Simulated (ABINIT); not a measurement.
**TiO2 (Anatase): one start, several treatments of the self-energy**

How much does the gap of TiO2 (Anatase) depend on the approximation to the self-energy?

Program: ABINIT 10.8.3. Level of theory: PBE and many-body steps on it, plane waves. Results are calculated unless marked as measured.

**The experiments to reproduce.**

- Gap 3.28 eV: indirect optical gap from Tauc plot; spectroscopic ellipsometry, Tauc plot; film (polycrystalline sol-gel film on silicon, annealed at 600 °C) (“Demonstration of the Optical Isotropy of TiO2 Thin Films Prepared by the Sol–Gel Method”, 2024, pmc:11277656).

- Gap 3.87 eV: direct optical gap from Tauc plot; UV-vis absorption, Tauc plot; film (thin TiO2 layer grown by atomic layer deposition) (“Development of 2-in-1 Sensors for the Safety Assessment of Lithium-Ion Batteries via Early Detection of Vapors Produced by Electrolyte Solvents”, 2023, pmc:10251352).

- Gap 3.4 ± 0.1 eV: optical gap from Tauc plot; same value reported for all heat treatments; UV-Vis transmittance and reflectance, Tauc plot; film (30 nm polycrystalline film on fused silica, ALD at 150 C, crystallised by air anneal at 300-500 C) (“Optimization of Photogenerated Charge Carrier Lifetimes in ALD Grown TiO2 for Photonic Applications”, 2020, pmc:7466613).

- Gap 3.98 eV: direct quasiparticle gap around Gamma; experiment quoted from earlier work; bulk crystal (anatase, value from earlier experiment) (quoted in “Giant exciton Mott density in anatase TiO2”, 2020, arxiv:2007.10051).

- Gap 3.17 eV: gap from valence band edge and flat band potential; valence-band XPS and Mott-Schottky plots; film (“Enhancement of Titania Photoanode Performance by Sandwiching Copper between Two Titania Layers”, 2020, pmc:7579609).

This is a selection; 13 further reports are not listed.

Report form: the programs' logs are mostly left out.

**1. The structure**

It takes space group I4_1/amd (No. 141, tetragonal). The conventional cell has a = 3.784 Å, b = 3.784 Å, c = 9.515 Å, α = 90.00°, β = 90.00°, γ = 90.00°. Nearest to Ti lie 6 O at 1.93 to 1.98 Å. Nearest to O lie 3 Ti at 1.93 to 1.98 Å. Farther neighbours and most contacts between anions are not listed.

The cell and positions come from the Crystallography Open Database and are kept as given unless a step says otherwise.

**2. Empty states on the mesh, 4×4×4 mesh, 128 bands**

This step: ABINIT 10.8.3; DFT, PBE, plane waves, norm-conserving pseudopotentials.

The sums over transitions need many empty states on a uniform mesh; this step solves for them.

File run.abi:

```
acell 3*1.0 Angstrom
rprim 
  -1.892100000000 1.892100000000 4.757300000000
  1.892100000000 -1.892100000000 4.757300000000
  1.892100000000 1.892100000000 -4.757300000000
ntypat 2
znucl 22 8
natom 6
typat 1 1 2 2 2 2
xred 
  0.000000000000 0.000000000000 0.000000000000
  0.750000000000 0.250000000000 0.500000000000
  0.208100000000 0.208100000000 0.000000000000
  0.958100000000 0.458100000000 0.500000000000
  0.541900000000 0.041900000000 0.500000000000
  0.791900000000 0.791900000000 0.000000000000
pp_dirpath "pseudos"
pseudos "Ti.upf, O.upf"
ecut 38
ngkpt 4 4 4
nshiftk 1
shiftk 0 0 0
kptopt 1
chksymbreak 0
iscf -2
irdden 1
istwfk *1
nband 128
nbdbuf 10
tolwfr 1e-09
nstep 60
prtvol 0
indata_prefix "in"
outdata_prefix "out"
tmpdata_prefix "tmp"
```

On the command line:

```console
$ OMP_NUM_THREADS=1 mpirun -n 4 abinit run.abi > log
```

Elapsed: 1.8 min, on 4 MPI ranks of Arm Neoverse V1, shared host; peak memory 0.47 GiB.

This step gave:

| Property | Result |
| --- | --- |
| gap | 2.189 eV |
| k of the valence top | 0.5, 0.5, 0 |
| k of the conduction bottom | 0, 0, 0 |
| least direct gap | 2.492 eV |
| k points computed | 13 |
| lowest point of the top converged band, above the valence top | 61.5337 eV |

On this mesh the gap is 2.189 eV.

The density comes from a self-consistent run that is not shown.

**3. Screening, 4×4×4 mesh, 118 bands, screening to 152.4 eV**

The RPA dielectric matrix is built and inverted for each q.

This step: RPA screening on PBE, plane waves, norm-conserving pseudopotentials.

Changes to run.abi since step 2:

```diff
@@ -24,10 +24,11 @@
 chksymbreak 0
-iscf -2
-irdden 1
 istwfk *1
-nband 128
-nbdbuf 10
-tolwfr 1e-09
-nstep 60
-prtvol 0
+occopt 1
+irdwfk 1
+optdriver 3
+nband 118
+ecuteps 5.6
+inclvkb 2
+awtr 1
+symchi 1
 indata_prefix "in"
```

Run time: 28 min. Hardware: 4 MPI ranks; peak memory 15 GiB; 1.9 h of CPU time.

Numbers from this step:

```
ε∞ with local fields, on this mesh, along the program's q direction : 6.654
the same without local fields                                       : 7.040
plasma frequency                                                    : 31.17 eV
plane waves in the screening matrix                                 : 309
```

Local fields lower ε∞ by 5 %.

**4. G0W0, Godby-Needs plasmon pole**

The self-energy is evaluated for the states that the input lists, and the levels follow from it, in one-shot runs by the linearised quasiparticle equation.

This step: G0W0 on PBE, plane waves, norm-conserving pseudopotentials.

Changes to run.abi since step 3:

```diff
@@ -27,8 +27,19 @@
 irdwfk 1
-optdriver 3
+optdriver 4
 nband 118
+gwcalctyp 0
+ecutsigx 38
+symsigma 1
+nkptgw 3
+kptgw 
+  0.5000000000 0.5000000000 0.0000000000
+  0.0000000000 0.0000000000 0.0000000000
+  -0.2500000000 -0.2500000000 0.2500000000
+bdgw 
+  23 26
+  23 26
+  23 26
 ecuteps 5.6
-inclvkb 2
-awtr 1
-symchi 1
+irdscr 1
+ppmodel 1
 indata_prefix "in"
```

Elapsed: 72 s, on 4 MPI ranks; peak memory 10 GiB.

This step gave:

```
G0W0 gap on the points computed              : 3.686 eV
starting gap on the mesh                     : 2.189 eV
k of the valence top                         : 0.5, 0.5, 0
k of the conduction bottom                   : 0, 0, 0
Z at the valence top                         : 0.762
Z at the conduction bottom                   : 0.785
least direct G0W0 gap on the computed points : 4.028 eV
```

The gap on the mesh goes from 2.19 eV to 3.69 eV, a correction of +1.50 eV.

**5. G0W0, Hybertsen-Louie plasmon pole**

Changes to run.abi since step 4:

```diff
@@ -43,3 +43,3 @@
 irdscr 1
-ppmodel 1
+ppmodel 2
 indata_prefix "in"
```

Run time: 70 s. Hardware: 4 MPI ranks; peak memory 10 GiB.

This step gave:

```
G0W0 gap on the points computed              : 4.328 eV
starting gap on the mesh                     : 2.189 eV
k of the valence top                         : 0.5, 0.5, 0
k of the conduction bottom                   : 0, 0, 0
Z at the valence top                         : 0.835
Z at the conduction bottom                   : 0.854
least direct G0W0 gap on the computed points : 4.676 eV
```

Against G0W0 in ABINIT (4×4×4 mesh, 118 bands, screening to 152.4 eV, Godby-Needs plasmon pole), the gap moves by +0.642 eV.

**6. G0W0, von der Linden-Horsch plasmon pole**

Changes to run.abi since step 5:

```diff
@@ -43,3 +43,3 @@
 irdscr 1
-ppmodel 2
+ppmodel 3
 indata_prefix "in"
```

Run time: 55 s. Hardware: 4 MPI ranks; peak memory 10 GiB; 3.6 min of CPU time.

Numbers from this step:

| Property | Result |
| --- | --- |
| G0W0 gap on the points computed | 3.838 eV |
| starting gap on the mesh | 2.189 eV |
| k of the valence top | 0.5, 0.5, 0 |
| k of the conduction bottom | 0, 0, 0 |
| least direct G0W0 gap on the computed points | 4.190 eV |

Against G0W0 in ABINIT (4×4×4 mesh, 118 bands, screening to 152.4 eV, Godby-Needs plasmon pole), the gap moves by +0.152 eV.

**7. G0W0, Engel-Farid plasmon pole**

Changes to run.abi since step 6:

```diff
@@ -43,3 +43,3 @@
 irdscr 1
-ppmodel 3
+ppmodel 4
 indata_prefix "in"
```

It took 55 s on 4 MPI ranks; peak memory 10 GiB; 3.6 min of CPU time.

This step gave:

| Quantity | Value |
| --- | --- |
| G0W0 gap on the points computed | 3.8 eV |
| starting gap on the mesh | 2.189 eV |
| k of the valence top | 0.5, 0.5, 0 |
| k of the conduction bottom | 0, 0, 0 |
| least direct G0W0 gap on the computed points | 4.147 eV |

Against G0W0 in ABINIT (4×4×4 mesh, 118 bands, screening to 152.4 eV, Godby-Needs plasmon pole), the gap moves by +0.114 eV.

**8. One-shot Hartree-Fock**

This step: one-shot Hartree-Fock on PBE, plane waves, norm-conserving pseudopotentials.

Changes to run.abi since step 7:

```diff
@@ -28,4 +28,4 @@
 optdriver 4
-nband 118
-gwcalctyp 0
+nband 28
+gwcalctyp 5
 ecutsigx 38
@@ -41,5 +41,4 @@
   23 26
-ecuteps 5.6
-irdscr 1
-ppmodel 4
+ixc_sigma 40
+fftgw 31
 indata_prefix "in"
```

Elapsed: 12 s, on 4 MPI ranks; peak memory 2.6 GiB.

Numbers from this step:

```yaml
quasiparticle_gap_on_the_points_computed: 14.44 eV
starting_gap_on_the_mesh: 2.189 eV
k_of_the_valence_top: 0.5, 0.5, 0
k_of_the_conduction_bottom: 0, 0, 0
least_direct_quasiparticle_gap_on_the_computed_points: 14.81 eV
```

Against G0W0 in ABINIT (4×4×4 mesh, 118 bands, screening to 152.4 eV, Godby-Needs plasmon pole), the gap moves by +10.755 eV.

**9. Screening, 4×4×4 mesh, 118 bands, screening to 152.4 eV**

This step: RPA screening on PBE, plane waves, norm-conserving pseudopotentials.

Changes to run.abi since step 8:

```diff
@@ -27,18 +27,14 @@
 irdwfk 1
-optdriver 4
-nband 28
-gwcalctyp 5
-ecutsigx 38
-symsigma 1
-nkptgw 3
-kptgw 
-  0.5000000000 0.5000000000 0.0000000000
-  0.0000000000 0.0000000000 0.0000000000
-  -0.2500000000 -0.2500000000 0.2500000000
-bdgw 
-  23 26
-  23 26
-  23 26
-ixc_sigma 40
-fftgw 31
+optdriver 3
+nband 118
+ecuteps 5.6
+inclvkb 2
+awtr 1
+symchi 1
+gwcalctyp 2
+nfreqre 16
+freqremax 40 eV
+nfreqim 8
+spmeth 1
+nomegasf 120
 indata_prefix "in"
```

Wall time 29 min (4 MPI ranks); peak memory 16 GiB.

Numbers from this step:

* ε∞ with local fields, on this mesh, along the program's q direction: 6.748
* the same without local fields: 7.140
* plasma frequency: 31.17 eV
* plane waves in the screening matrix: 309

**10. G0W0, contour deformation**

This step: G0W0 on PBE, plane waves, norm-conserving pseudopotentials.

Changes to run.abi since step 9:

```diff
@@ -27,14 +27,18 @@
 irdwfk 1
-optdriver 3
+optdriver 4
 nband 118
+gwcalctyp 2
+ecutsigx 38
+symsigma 1
+nkptgw 3
+kptgw 
+  0.5000000000 0.5000000000 0.0000000000
+  0.0000000000 0.0000000000 0.0000000000
+  -0.2500000000 -0.2500000000 0.2500000000
+bdgw 
+  23 26
+  23 26
+  23 26
 ecuteps 5.6
-inclvkb 2
-awtr 1
-symchi 1
-gwcalctyp 2
-nfreqre 16
-freqremax 40 eV
-nfreqim 8
-spmeth 1
-nomegasf 120
+irdscr 1
 indata_prefix "in"
```

It took 55 s on 4 MPI ranks; peak memory 11 GiB.

This step gave:

- G0W0 gap on the points computed: 3.701 eV
- starting gap on the mesh: 2.189 eV
- k of the valence top: 0.5, 0.5, 0
- k of the conduction bottom: 0, 0, 0
- least direct G0W0 gap on the computed points: 4.032 eV

Against G0W0 in ABINIT (4×4×4 mesh, 118 bands, screening to 152.4 eV, Godby-Needs plasmon pole), the gap moves by +0.015 eV.

**11. Screening, 4×4×4 mesh, 118 bands, screening to 152.4 eV**

This step: RPA screening on PBE, plane waves, norm-conserving pseudopotentials.

Changes to run.abi since step 10:

```diff
@@ -27,18 +27,11 @@
 irdwfk 1
-optdriver 4
+optdriver 3
 nband 118
-gwcalctyp 2
-ecutsigx 38
-symsigma 1
-nkptgw 3
-kptgw 
-  0.5000000000 0.5000000000 0.0000000000
-  0.0000000000 0.0000000000 0.0000000000
-  -0.2500000000 -0.2500000000 0.2500000000
-bdgw 
-  23 26
-  23 26
-  23 26
 ecuteps 5.6
-irdscr 1
+inclvkb 2
+awtr 1
+symchi 1
+gwcalctyp 1
+nfreqre 0
+nfreqim 16
 indata_prefix "in"
```

Run time: 35 min. Hardware: 4 MPI ranks; peak memory 15 GiB.

This step gave:

```
ε∞ with local fields, on this mesh, along the program's q direction : 6.654
the same without local fields                                       : 7.040
plasma frequency                                                    : 31.17 eV
plane waves in the screening matrix                                 : 309
```

**12. G0W0, analytic continuation**

This step: G0W0 on PBE, plane waves, norm-conserving pseudopotentials.

Changes to run.abi since step 11:

```diff
@@ -27,11 +27,20 @@
 irdwfk 1
-optdriver 3
+optdriver 4
 nband 118
+gwcalctyp 1
+ecutsigx 38
+symsigma 1
+nkptgw 3
+kptgw 
+  0.5000000000 0.5000000000 0.0000000000
+  0.0000000000 0.0000000000 0.0000000000
+  -0.2500000000 -0.2500000000 0.2500000000
+bdgw 
+  23 26
+  23 26
+  23 26
 ecuteps 5.6
-inclvkb 2
-awtr 1
-symchi 1
-gwcalctyp 1
-nfreqre 0
-nfreqim 16
+irdscr 1
+nomegasi 12
+omegasimax 25 eV
 indata_prefix "in"
```

It took 70 s on 4 MPI ranks; peak memory 11 GiB.

This step gave:

```
G0W0 gap on the points computed              : 3.619 eV
starting gap on the mesh                     : 2.189 eV
k of the valence top                         : 0.5, 0.5, 0
k of the conduction bottom                   : 0, 0, 0
least direct G0W0 gap on the computed points : 3.963 eV
```

Against G0W0 in ABINIT (4×4×4 mesh, 118 bands, screening to 152.4 eV, Godby-Needs plasmon pole), the gap moves by −0.067 eV.

**13. The runs together**

Times are wall times on 4 MPI ranks of Arm Neoverse V1, shared host. The host was busy with other work, so they are no guide to cost. A run's time includes the screening step that it read.

```csv
run,mesh,bands,screening cutoff (eV),DFT gap (eV),gap on the mesh (eV),direct (eV),ε∞ used,time
"G0W0, Godby-Needs plasmon pole",4×4×4,118,152.4,2.189,3.686,4.028,6.65,29 min
"G0W0, Hybertsen-Louie plasmon pole",4×4×4,118,152.4,2.189,4.328,4.676,6.65,29 min
"G0W0, von der Linden-Horsch plasmon pole",4×4×4,118,152.4,2.189,3.838,4.190,6.65,29 min
"G0W0, Engel-Farid plasmon pole",4×4×4,118,152.4,2.189,3.800,4.147,6.65,29 min
one-shot Hartree-Fock,4×4×4,-,-,2.189,14.441,14.812,-,12 s
"G0W0, contour deformation",4×4×4,118,152.4,2.189,3.701,4.032,6.75,30 min
"G0W0, analytic continuation",4×4×4,118,152.4,2.189,3.619,3.963,6.65,36 min
```

**14. Summary of results**

```
G0W0, Godby-Needs plasmon pole           : 3.686 eV
G0W0, Hybertsen-Louie plasmon pole       : 4.328 eV
G0W0, von der Linden-Horsch plasmon pole : 3.838 eV
G0W0, Engel-Farid plasmon pole           : 3.800 eV
one-shot Hartree-Fock                    : 14.441 eV
G0W0, contour deformation                : 3.701 eV
G0W0, analytic continuation              : 3.619 eV
known limits                             : not at the basis limit
```

In words: G0W0, Hybertsen-Louie plasmon pole: +0.642 eV against G0W0, Godby-Needs plasmon pole. G0W0, von der Linden-Horsch plasmon pole: +0.152 eV against G0W0, Godby-Needs plasmon pole. G0W0, Engel-Farid plasmon pole: +0.114 eV against G0W0, Godby-Needs plasmon pole. One-shot Hartree-Fock: +10.755 eV against G0W0, Godby-Needs plasmon pole. G0W0, contour deformation: +0.015 eV against G0W0, Godby-Needs plasmon pole. G0W0, analytic continuation: −0.067 eV against G0W0, Godby-Needs plasmon pole. Bare exchange alone opens the gap to 14.44 eV; against G0W0, correlation takes back 10.76 eV. Against experiment, by G0W0, Godby-Needs plasmon pole: the gap of 3.69 eV lies +0.41 eV from the measured 3.28 eV (indirect, 2024); the direct gap of 4.03 eV lies +0.16 eV from the measured 3.87 eV (direct, 2023); the gap of 3.69 eV lies +0.29 eV from the measured 3.4 ± 0.1 eV (optical, 2020); the direct gap of 4.03 eV lies +0.05 eV from the measured 3.98 eV (electronic, quoted 2020); the gap of 3.69 eV lies +0.52 eV from the measured 3.17 eV (kind not stated, 2020). An exciton line or allowed optical edge lies below the quasiparticle gap by the binding energy; a forbidden edge can push the onset above it. These are gaps on the mesh, at modest bands and cutoff. The calculation has static nuclei and no excitons; a measured gap holds zero-point and thermal motion, which mostly lowers it. Bands and cutoff are finite, so the gap is not at the basis limit. The miss can reach some tenths of an eV and take either sign; the mesh is an error of its own. In the G0W0 runs levels were corrected at 3 k points alone, so a gap called «on the mesh» is the least over those, and an edge elsewhere would be missed.

[Paths, hosts, dates, memory and timing lines, banners, echoed tables and standing remarks are left out of the program output.]

[Logs are printed without paths, hosts, clocks, repeated set-up lines and the standing remarks that a program may print on its own settings, such as how far it seeks lower states.]

[Runs of the session that timed out or met a known fault of the program may be left out.]

[Hosts, paths, dates, database ids (printed as entryN), source tags and the programs' standing remarks are cut or masked in the printed files.]

[G0W0 gaps are taken among the corrected bands and points alone; a level outside them can change the order at an edge.]

[Where the unnamed code stands beside ABINIT at settings called matched, ABINIT's density can come from a denser mesh and the files from another edition; pairs whose starting gaps differed by over 0.03 eV were left out, so agreement reads better than it is.]
